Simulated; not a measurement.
**LaTiO3 (Pm-3m): Grüneisen parameters**

Does LaTiO3 (Pm-3m) expand much on heating, by its phonons?

Calculated with an electronic-structure code; DFT PBEsol, scalar-relativistic, plane waves, PAW; PAW set soft_1.

### Step 1. Set-up

It takes space group Pm-3m (No. 221, cubic). Conventional cell: a = 3.906 Å, b = 3.906 Å, c = 3.906 Å, α = 90.00°, β = 90.00°, γ = 90.00°. La has 12 O at 2.76 Å nearest. Ti has 6 O at 1.95 Å nearest. O has 2 Ti at 1.95 Å and 4 La at 2.76 Å nearest. Farther neighbours and most contacts between anions are not listed.

### Step 2. Phonons on a q mesh

The cell comes from relaxations at this level that are not shown. Stability and thermal properties need the whole zone. Linear response on a 4×4×4 q mesh gives force constants as far as a supercell of that size would.

Input file input.yaml:

```yaml
crystal:
  lattice:
    - [3.9058191883, 0.0, 0.0]
    - [0.0, 3.9058191883, 0.0]
    - [0.0, 0.0, 3.9058191883]
  atoms:
    - { symbol: La, position: [0.0, 0.0, 0.0] }
    - { symbol: Ti, position: [0.5, 0.5, 0.5] }
    - { symbol: O, position: [0.5, 0.5, 0.0] }
    - { symbol: O, position: [0.0, 0.5, 0.5] }
    - { symbol: O, position: [0.5, 0.0, 0.5] }
kpoints:
  mp_grid: { grid: [12, 12, 12] }
hamiltonian:
  xc: pbesol
  pseudopotentials: { kind: paw, paw: { folder: soft_1 }, xc_functional: pbe }
scf:
  occupations: { method: methfessel_paxton, width: 0.2 }
output:
  eigenvalues: true
phonons:
  method: dfpt
  qmesh: [4, 4, 4]
  temperatures: { t_max: 1000, t_step: 50 }
  qpath:
    path:
      - [[0.0, 0.0, 0.0], [0.0, 0.5, 0.0], [0.5, 0.5, 0.0], [0.0, 0.0, 0.0], [0.5, 0.5, 0.5], [0.0, 0.5, 0.0]]
      - [[0.5, 0.5, 0.5], [0.5, 0.5, 0.0]]
    npoints: 10
```

Run with:

```sh
> dft run input.yaml --threads 4 --pin off --max-ram 10240MiB --backend cpu --events-out ev --progress --plain --runs-dir out
```

Numbers of over 12 decimals in the logs are rounded to 6 here.

Log:

```text
Engine: dft, x86_64-unknown-linux-gnu
Pseudopotentials: kind: paw
Pseudopotential: La, paw, valence charge 11, recommended cutoff 420 eV (normal), soft_1/La.paw
Pseudopotential: Ti, paw, valence charge 12, recommended cutoff 420 eV (normal), soft_1/Ti.paw
Pseudopotential: O, paw, valence charge 6, recommended cutoff 420 eV (normal), soft_1/O.paw
Functional definition: PBEsol
  exchange = pbesol_x
  correlation = pbesol_c
Crystal: 5 atoms, lattice volume = 59.585 Å³
Basis set: ecut = 420 eV, 1189 PW (Γ), exchange–correlation on 54×54×54 points (8 copies of the dense FFT grid, shifted against one another)
Bands: 26, of which v1, the nominal top of the filled ones, is band 21 counted from 1 (20 counted from 0)
Symmetry: 48 space group operations
k-points: 84 of 1728
Non-local potential: La, projectors of the file, l = 0: 3, l = 1: 2, l = 2: 2, l = 3: 3
Non-local potential: Ti, projectors of the file, l = 0: 3, l = 1: 2, l = 2: 3, l = 3: 1
Non-local potential: O, projectors of the file, l = 0: 2, l = 1: 2, l = 2: 1
PAW form: soft (Blöchl's): semilocal exchange-correlation on the pseudo side does not see the compensation charge
PAW frozen core: La, regenerated for the run's functional, and the local potential with it (the file was generated under x = pbe(κ = 0.804, μ = 0.219515), c = pbe(β = 0.066725))
PAW frozen core: Ti, regenerated for the run's functional, and the local potential with it (the file was generated under x = pbe(κ = 0.804, μ = 0.219515), c = pbe(β = 0.066725))
PAW frozen core: O, regenerated for the run's functional, and the local potential with it (the file was generated under x = pbe(κ = 0.804, μ = 0.219515), c = pbe(β = 0.066725))
PAW one-centre angular grid: La, 590 points (default); XC on 64 Gauss nodes
PAW one-centre angular grid: Ti, 590 points (default); XC on 64 Gauss nodes
PAW one-centre angular grid: O, 110 points (default); XC on 64 Gauss nodes
Initial density: superposition of atomic densities (chi_scale 0.1, normalization cell, long waves kept (reshape's long-wave potential 0.00 eV rms))
Initial wavefunctions: pseudopotential atomic-orbital guess
Functional: x = pbesol(κ = 0.804, μ = 0.123457), c = pbesol(β = 0.046)
SCF iter   1: F=—  HF=-10326.870619 eV  |F-HF|=—  |Δ(HF+E_count)|=         —  Δρ=6.39e-2  dr2=2.04e0  ethr=3.10e-3  ⟨swp⟩=5.9  Hψ=28493  notcnv=0  defer=6
automatic band count: the SCF goes on with 31 bands, as 26 were too few: the levels above may hold too much charge
automatic band count: the SCF goes on with 41 bands, as 31 were too few: they end inside the smearing window of the response
preconditioner: auto → Kerker (q_TF=auto, 2.563 Å⁻¹)  [metal: Δε(μ)=0.023 eV  Ē_g=13.973 eV  σ=0.200 eV  W_gap=0.09  n_scr=18 (ndim 8)  ℏωp=26.8 eV  f_vac=0.000  D(μ)=5.02/eV (n_scr^D=56)]
SCF iter   2: F=—  HF=-10326.780753 eV  |F-HF|=—  |Δ(HF+E_count)|=   8.99e-2  S|Δr|=    0.00e0  Δρ=3.35e-2  dr2=7.07e-1  ethr=3.10e-3  ⟨swp⟩=2.0  Hψ=4807  notcnv=0  defer=373
SCF iter   3: F=—  HF=-10326.743332 eV  |F-HF|=—  |Δ(HF+E_count)|=   3.74e-2  S|Δr|=    0.00e0  Δρ=1.50e-2  dr2=1.89e-1  ethr=1.72e-3  ⟨swp⟩=2.0  Hψ=4337  notcnv=0  defer=373
SCF iter   4: F=—  HF=-10326.710176 eV  |F-HF|=—  |Δ(HF+E_count)|=   3.32e-2  S|Δr|=    0.00e0  Δρ=7.56e-3  dr2=5.14e-2  ethr=4.60e-4  ⟨swp⟩=2.0  Hψ=4011  notcnv=0  defer=379
SCF iter   5: F=—  HF=-10326.700395 eV  |F-HF|=—  |Δ(HF+E_count)|=   9.78e-3  S|Δr|=    0.00e0  Δρ=1.77e-3  dr2=2.98e-3  ethr=1.25e-4  ⟨swp⟩=2.0  Hψ=3724  notcnv=0  defer=379
SCF iter   6: F=—  HF=-10326.699826 eV  |F-HF|=—  |Δ(HF+E_count)|=   5.70e-4  S|Δr|=    0.00e0  Δρ=2.88e-4  dr2=1.12e-4  ethr=7.27e-6  ⟨swp⟩=2.0  Hψ=3285  notcnv=0  defer=379
SCF iter   7: F=—  HF=-10326.699805 eV  |F-HF|=—  |Δ(HF+E_count)|=   2.09e-5  S|Δr|=    0.00e0  Δρ=5.73e-5  dr2=3.47e-6  ethr=2.72e-7  ⟨swp⟩=2.1  Hψ=3986  notcnv=0  defer=379
SCF iter   8: F=—  HF=-10326.699807 eV  |F-HF|=—  |Δ(HF+E_count)|=   1.88e-6  S|Δr|=    0.00e0  Δρ=1.12e-5  dr2=6.80e-8  ethr=8.46e-9  ⟨swp⟩=1.7  Hψ=3756  notcnv=0  defer=420
SCF iter   9: F=—  HF=-10326.699807 eV  |F-HF|=—  |Δ(HF+E_count)|=   1.56e-8  S|Δr|=    0.00e0  Δρ=2.09e-6  dr2=1.93e-9  ethr=1.66e-10  ⟨swp⟩=2.3  Hψ=4495  notcnv=0  defer=420
SCF iter  10: F=—  HF=-10326.699807 eV  |F-HF|=—  |Δ(HF+E_count)|=  8.00e-10  S|Δr|=    0.00e0  Δρ=3.89e-7  dr2=5.88e-11  ethr=4.70e-12  ⟨swp⟩=2.3  Hψ=4121  notcnv=0  defer=420
SCF iter  11: F=-10326.699807 eV  HF=-10326.699807 eV  |F-HF|=3.64e-12  |Δ(HF+E_count)|=  2.55e-11  S|Δr|=    0.00e0  Δρ=7.89e-8  dr2=2.85e-12  ethr=1.00e-12  ⟨swp⟩=11.9  Hψ=15334  notcnv=0
SCF 1 converged in 11 iterations: F = -10326.699807 eV  dr2 = 2.85e-12
  greatest PAW one-centre occupation: 0.998 electrons in one spin orbital (limit 2), on the Ti atom at site 1 (counted from 0), in its partial waves of l = 0
phonons: the bands overlap, so this run is a metal and interpolates without the dipole-dipole term. If the crystal is really an insulator or semiconductor, its LO-TO splitting is missing
NSCF: frozen V_eff on 84 k-points
WARN: eigensolver did not converge in 14 slots of this pass, the one above among them; of largest residual over every band (k=11): 1 band(s) unlocked (lowest unlocked band 40, counted from 0; max residual 5.17e-4 eV among the unlocked bands, 5.17e-4 eV over every band); of lowest unlocked band (k=1): band 40
NSCF: frozen V_eff on 343 k-points
DFPT response loops at q = (0, 0, 0) (fractional): preconditioner auto → Kerker (q_TF=auto, 2.563 Å⁻¹) (partly filled bands, converged f_vac=0.000); β = 1.00, the filter's whole step (`scf.mixing.beta` (0.50) is not read by the response loops under this deck's `scf.mixing.preconditioner`; to damp them name `kerker` or `kerker_dos`, under which they read `scf.mixing.beta`, and type it under 1.00, their step now; both keys bind the ground state too); Broyden in place of MSR1
NSCF: frozen V_eff on 1176 k-points
DFPT response loops at q = (0, 0, 0.25) (fractional): mixed as the last ones told, above
NSCF: frozen V_eff on 686 k-points
DFPT response loops at q = (0, 0, -0.5) (fractional): mixed as the last ones told, above
NSCF: frozen V_eff on 2016 k-points
DFPT response loops at q = (0, 0.25, 0.25) (fractional): mixed as the last ones told, above
NSCF: frozen V_eff on 1176 k-points
DFPT response loops at q = (0, 0.25, -0.5) (fractional): mixed as the last ones told, above
NSCF: frozen V_eff on 686 k-points
DFPT response loops at q = (0, -0.5, -0.5) (fractional): mixed as the last ones told, above
NSCF: frozen V_eff on 3456 k-points
DFPT response loops at q = (0.25, 0.25, 0.25) (fractional): mixed as the last ones told, above
phonons.qmesh, q = [0.2500, 0.2500, 0.2500]: its response loops start from zero, take more passes and end by a threshold: the memory limit or budget leaves too little room for the subspace of the ground state's own states beside the solves, or none could be made (phonons.method)
NSCF: frozen V_eff on 2016 k-points
DFPT response loops at q = (0.25, 0.25, -0.5) (fractional): mixed as the last ones told, above
NSCF: frozen V_eff on 1176 k-points
DFPT response loops at q = (0.25, -0.5, -0.5) (fractional): mixed as the last ones told, above
NSCF: frozen V_eff on 686 k-points
DFPT response loops at q = (-0.5, -0.5, -0.5) (fractional): mixed as the last ones told, above
SCF converged after 11 iterations
Stability not checked: this state was not tested for a lower state beside it, because cold or Methfessel-Paxton smearing, or corrected tetrahedra, fill the levels in a way that the test cannot read (fill_not_monotonic; see scf.lower_state_search)
Free energy (F): -10326.699807 eV
Harris-Foulkes:  -10326.699807 eV  (|F-HF|=3.64e-12)
Internal energy: -10326.704931 eV  (E = F + TS)
E sigma→0 (E₀):  -10326.701088 eV
Entropy (-TS):   0.005125 eV (1.025 meV/atom)
Fermi energy:    15.390273 eV
--- Per-component energies (eV) ---
  E_band       = -90.813979
  E_kinetic    = 973.882730
  E_local      = -2062.576250  (includes V_loc(G=0)·N_el)
  E_nonlocal   = 310.146043
  E_hartree    = 815.941341
  E_xc         = -472.002578
  E_vxc        = -565.764610  (∫ρ·V_xc dr)
  E_paw        = -6817.848906  (= ΣΔE_a)
  E_vpaw       = -378.386878  (= ΣTr[D̂ρ^β])
  E_aug_tail   = 0.002254  (compensation charges beyond the density's cutoff)
  E_ewald      = -3074.663848
  E_core_change = 0.414284  (= ΣΔE_core)
  E_smearing   = 0.005125  (= −TS)
  E_closure    = 0.000000  (closes the sum)
  Σ components = -10326.699807   (vs F -10326.699807, Δ=0.00e0)
--- Band table (eV; the first three rows and the last of 84) ---
  k-point 0: bands = [... 17 lower, 11.6298, 11.6298, 11.6298, 14.5287, 14.5287, 14.5287, 15.1200, 15.1200, ... 16 higher]
  k-point 1: bands = [... 17 lower, 11.4135, 11.5854, 11.5854, 14.5432, 14.6885, 14.6885, 15.2235, 15.2589, ... 16 higher]
  k-point 2: bands = [... 17 lower, 10.8896, 11.4796, 11.4796, 14.5831, 15.0953, 15.0953, 15.4956, 15.6104, ... 16 higher]
  k-point 83: bands = [... 17 lower, 11.5628, 11.5628, 11.5628, 16.2712, 16.2712, 16.2712, 16.5916, 16.7930, ... 16 higher]
--- Phonons (Γ-DFPT): 4 representative perturbations + reference (Σ response iterations 13) ---
  ASR residual: 8.667e-5 → 0.000e0 eV/Å²; symmetrization residual: 9.301e-7 eV/Å²
  ASR residual per site (eV/Å²): 1.80e-5 8.67e-5 2.30e-5 2.30e-5 2.30e-5
  Γ frequencies (cm⁻¹): 0.00 0.00 0.00 74.64 74.64 74.64 255.94 255.94 255.94 369.61 369.61 369.61 638.04 638.04 638.04
--- Phonons (arbitrary-q DFPT): 10 irreducible q on the 4×4×4 mesh ---
  q = [0.0000, 0.0000, 0.0000] (star 1, of the zone-centre solve; hermiticity 9.05e-8, symmetrization 1.68e-13): -0.00 0.00 0.00 74.64 74.64 74.64 255.94 255.94 255.94 369.61 369.61 369.61 638.04 638.04 638.04
  q = [0.0000, 0.0000, 0.2500] (star 6, 9 solved perturbations in 4536 linear systems a pass and spin channel, the states on 588 of 1728 k-point pairs; hermiticity 8.78e-8, symmetrization 1.71e-13): 41.31 41.31 97.92 97.92 99.76 202.08 251.06 251.06 270.74 350.41 350.41 403.89 632.74 632.74 652.64
  q = [0.0000, 0.0000, -0.5000] (star 3, 9 solved perturbations in 2646 linear systems a pass and spin channel, the states on 343 of 1728 k-point pairs; hermiticity 4.03e-8, symmetrization 2.72e-13): 46.49 46.49 143.15 144.15 144.15 254.05 254.05 273.01 283.76 341.99 341.99 452.37 627.04 627.04 662.94
  q = [0.0000, 0.2500, 0.2500] (star 12, 9 solved perturbations in 7686 linear systems a pass and spin channel, the states on 1008 of 1728 k-point pairs; hermiticity 1.04e-7, symmetrization 2.62e-14): 43.47 71.97 96.97 130.52 133.27 222.62 231.55 255.89 322.69 324.28 386.05 406.21 627.81 639.26 667.49
  q = [0.0000, 0.2500, -0.5000] (star 12, 15 solved perturbations on 588 of 1728 k-point pairs; hermiticity 9.96e-8, symmetrization 2.62e-14): 43.91 64.46 90.40 114.90 178.98 217.34 266.40 268.40 308.17 361.17 379.67 443.02 622.08 636.90 692.29
  q = [0.0000, -0.5000, -0.5000] (star 3, 9 solved perturbations in 2646 linear systems a pass and spin channel, the states on 343 of 1728 k-point pairs; hermiticity 1.46e-7, symmetrization 1.43e-13): -133.13 46.16 90.76 90.76 230.20 259.13 259.13 278.43 278.43 414.02 420.33 420.33 617.13 639.53 716.05
  q = [0.2500, 0.2500, 0.2500] (star 8, 4 solved perturbations in 4536 linear systems a pass and spin channel, the states on 1728 of 1728 k-point pairs; hermiticity 1.25e-7, symmetrization 4.35e-13): 69.52 69.52 86.51 137.08 137.08 142.58 278.97 312.54 312.54 370.25 370.25 404.37 640.39 640.39 682.68
  q = [0.2500, 0.2500, -0.5000] (star 12, 9 solved perturbations in 7686 linear systems a pass and spin channel, the states on 1008 of 1728 k-point pairs; hermiticity 7.97e-8, symmetrization 2.77e-13): 55.19 67.65 71.67 100.69 112.24 144.84 284.06 339.75 345.45 364.97 373.54 435.43 639.24 647.74 712.67
  q = [0.2500, -0.5000, -0.5000] (star 6, 9 solved perturbations in 4536 linear systems a pass and spin channel, the states on 588 of 1728 k-point pairs; hermiticity 1.08e-7, symmetrization 2.22e-14): -140.88 71.50 82.26 82.26 101.36 101.36 316.48 349.09 349.09 404.95 414.45 414.45 650.40 651.29 739.97
  q = [-0.5000, -0.5000, -0.5000] (star 1, 4 solved perturbations in 931 linear systems a pass and spin channel, the states on 343 of 1728 k-point pairs; hermiticity 7.12e-9, symmetrization 3.55e-13): -145.64 -145.64 -145.64 89.15 89.15 89.15 390.60 390.60 390.60 397.04 397.04 397.04 661.87 661.87 765.70
  sum rule: each row above includes the acoustic sum rule's correction from the zone centre's row sums; it moved no ω² by more than (0.70 cm⁻¹)²
  mesh force constants: q→R imaginary residual 1.32e-18; ASR residual 8.667e-5 → 0.000e0 eV/Å²; symmetrization residual 2.842e-14 eV/Å²
  interpolated dispersion: 62 rows × 15 modes
  density of states and harmonic sums: on the 16×16×16 q-mesh, interpolated from the force constants of a 4×4×4 supercell (no non-analytic term)
  largest difference from the sums on the solved wave vectors: F 4.43e-2 eV, S 6.25e-5 and C_V 1.90e-5 eV/K
  zero-point energy: 0.286344 eV/cell   skipped modes (ω ≤ 0): 92, of them read as no rigid motion or as one in doubt: 89 (4.453e-1 modes/cell left out, lowest -145.64 cm⁻¹)   left out of the sums: 2.97e-2 of the cell's modes: C_V's classical limit lies that fraction below 3 k_B per atom; for a crystal, a wire or a layer, F and S can be off by more, and a phonons.interpolated_qmesh denser along its periods is the remedy for the sampling
```

Wall time 24 min (4 threads of Intel Xeon 6975P-C (Granite Rapids), shared host); peak memory 6.8 GiB; 1.5 h of CPU time.

This run has no spin polarisation, although Ti can carry a moment.

This step gave:

- volume per atom: 11.92 Å³
- gap on the k-mesh: 0 eV
- sum-rule residual before enforcement: 8.67e-5 eV/Å²
- lowest frequency on the path: -145.6 cm⁻¹
- point group: m-3m
- highest frequency on the path or at a solved wavevector: 765.7 cm⁻¹
- highest optical mode at the zone centre (no LO-TO term): 638.0 cm⁻¹
- lowest optical zone-centre mode: 74.64 cm⁻¹
- lowest mode on the q mesh (acoustic modes at Γ apart): -145.6 cm⁻¹

Frequencies (cm⁻¹) solved at each irreducible wavevector; negative means imaginary. Frequencies by wavevector, by row:

```tsv
q in reciprocal lattice units	star	mode 1	mode 2	mode 3	mode 4	mode 13	mode 14	mode 15
0 0 0	1	0	0	0	74.6	638	638	638
0 0 0.25	6	41.3	41.3	97.9	97.9	632.7	632.7	652.6
0 0 -0.5	3	46.5	46.5	143.2	144.2	627	627	662.9
0 0.25 0.25	12	43.5	72	97	130.5	627.8	639.3	667.5
0 0.25 -0.5	12	43.9	64.5	90.4	114.9	622.1	636.9	692.3
0 -0.5 -0.5	3	-133.1	46.2	90.8	90.8	617.1	639.5	716
0.25 0.25 0.25	8	69.5	69.5	86.5	137.1	640.4	640.4	682.7
0.25 0.25 -0.5	12	55.2	67.7	71.7	100.7	639.2	647.7	712.7
0.25 -0.5 -0.5	6	-140.9	71.5	82.3	82.3	650.4	651.3	740
-0.5 -0.5 -0.5	1	-145.6	-145.6	-145.6	89.2	661.9	661.9	765.7
```

Symmetry leaves 10 wavevectors to solve. The lowest mode among them, the acoustic zeros apart, lies at q = (-0.5, -0.5, -0.5) and is imaginary, 145.6i cm⁻¹, so the energy falls along it.

### Step 3. Relaxing at another volume, volume ratio 0.97

The volume is scaled by 0.97 and held; symmetry leaves nothing to relax, so this is a single point. The modes can then be followed against volume.

input.yaml, the sections that differ from step 2:

```yaml
crystal:
  lattice:
    - [3.8663637717, 0.0, 0.0]
    - [0.0, 3.8663637717, 0.0]
    - [0.0, 0.0, 3.8663637717]
  atoms:
    - { symbol: La, position: [0.0, 0.0, 0.0] }
    - { symbol: Ti, position: [0.5, 0.5, 0.5] }
    - { symbol: O, position: [0.5, 0.5, 0.0] }
    - { symbol: O, position: [0.0, 0.5, 0.5] }
    - { symbol: O, position: [0.5, 0.0, 0.5] }
output:
  forces: true
  stress: true
  eigenvalues: true
# kpoints, hamiltonian, scf: as in step 2
# phonons: removed
```

Log:

```text
[...]
Crystal: 5 atoms, lattice volume = 57.797 Å³
Basis set: ecut = 420 eV, 1141 PW (Γ), exchange–correlation on 54×54×54 points (8 copies of the dense FFT grid, shifted against one another)
Bands: 26, of which v1, the nominal top of the filled ones, is band 21 counted from 1 (20 counted from 0)
Symmetry: 48 space group operations
[...]
k-points: 84 of 1728
[...]
k-point 0: bands = [... 17 lower, 12.1320, 12.1320, 12.1320, 15.0346, 15.0346, 15.0346, 15.6331, 15.6331, ... 6 higher]
  k-point 1: bands = [... 17 lower, 11.9086, 12.0863, 12.0863, 15.0498, 15.2027, 15.2027, 15.7417, 15.7788, ... 6 higher]
  k-point 2: bands = [... 17 lower, 11.3675, 11.9773, 11.9773, 15.0919, 15.6307, 15.6307, 16.0294, 16.1494, ... 6 higher]
  k-point 83: bands = [... 17 lower, 12.0216, 12.0216, 12.0216, 16.8876, 16.8876, 16.8876, 17.2305, 17.4457, ... 6 higher]
[key lines of the parts left out:]
SCF converged after 8 iterations
Free energy (F): -10326.664217 eV
Fermi energy:    15.936226 eV
P = ⅓ Tr σ = 6.5551 GPa (65.551 kbar)
```

Run time: 1.5 s. Hardware: 4 threads; peak memory 0.5 GiB.

This run has no spin polarisation although its electron count is odd.

This step gave:

* pressure: 6.555 GPa
* volume per atom: 11.56 Å³

[end of part 1 of 2]

[Logs are printed without paths, hosts, clocks, repeated set-up lines and the standing remarks that a program may print on its own settings, such as how far it seeks lower states.]

[Hosts, paths, dates, database ids (printed as entryN), source tags and the programs' standing remarks are cut or masked in the printed files.]
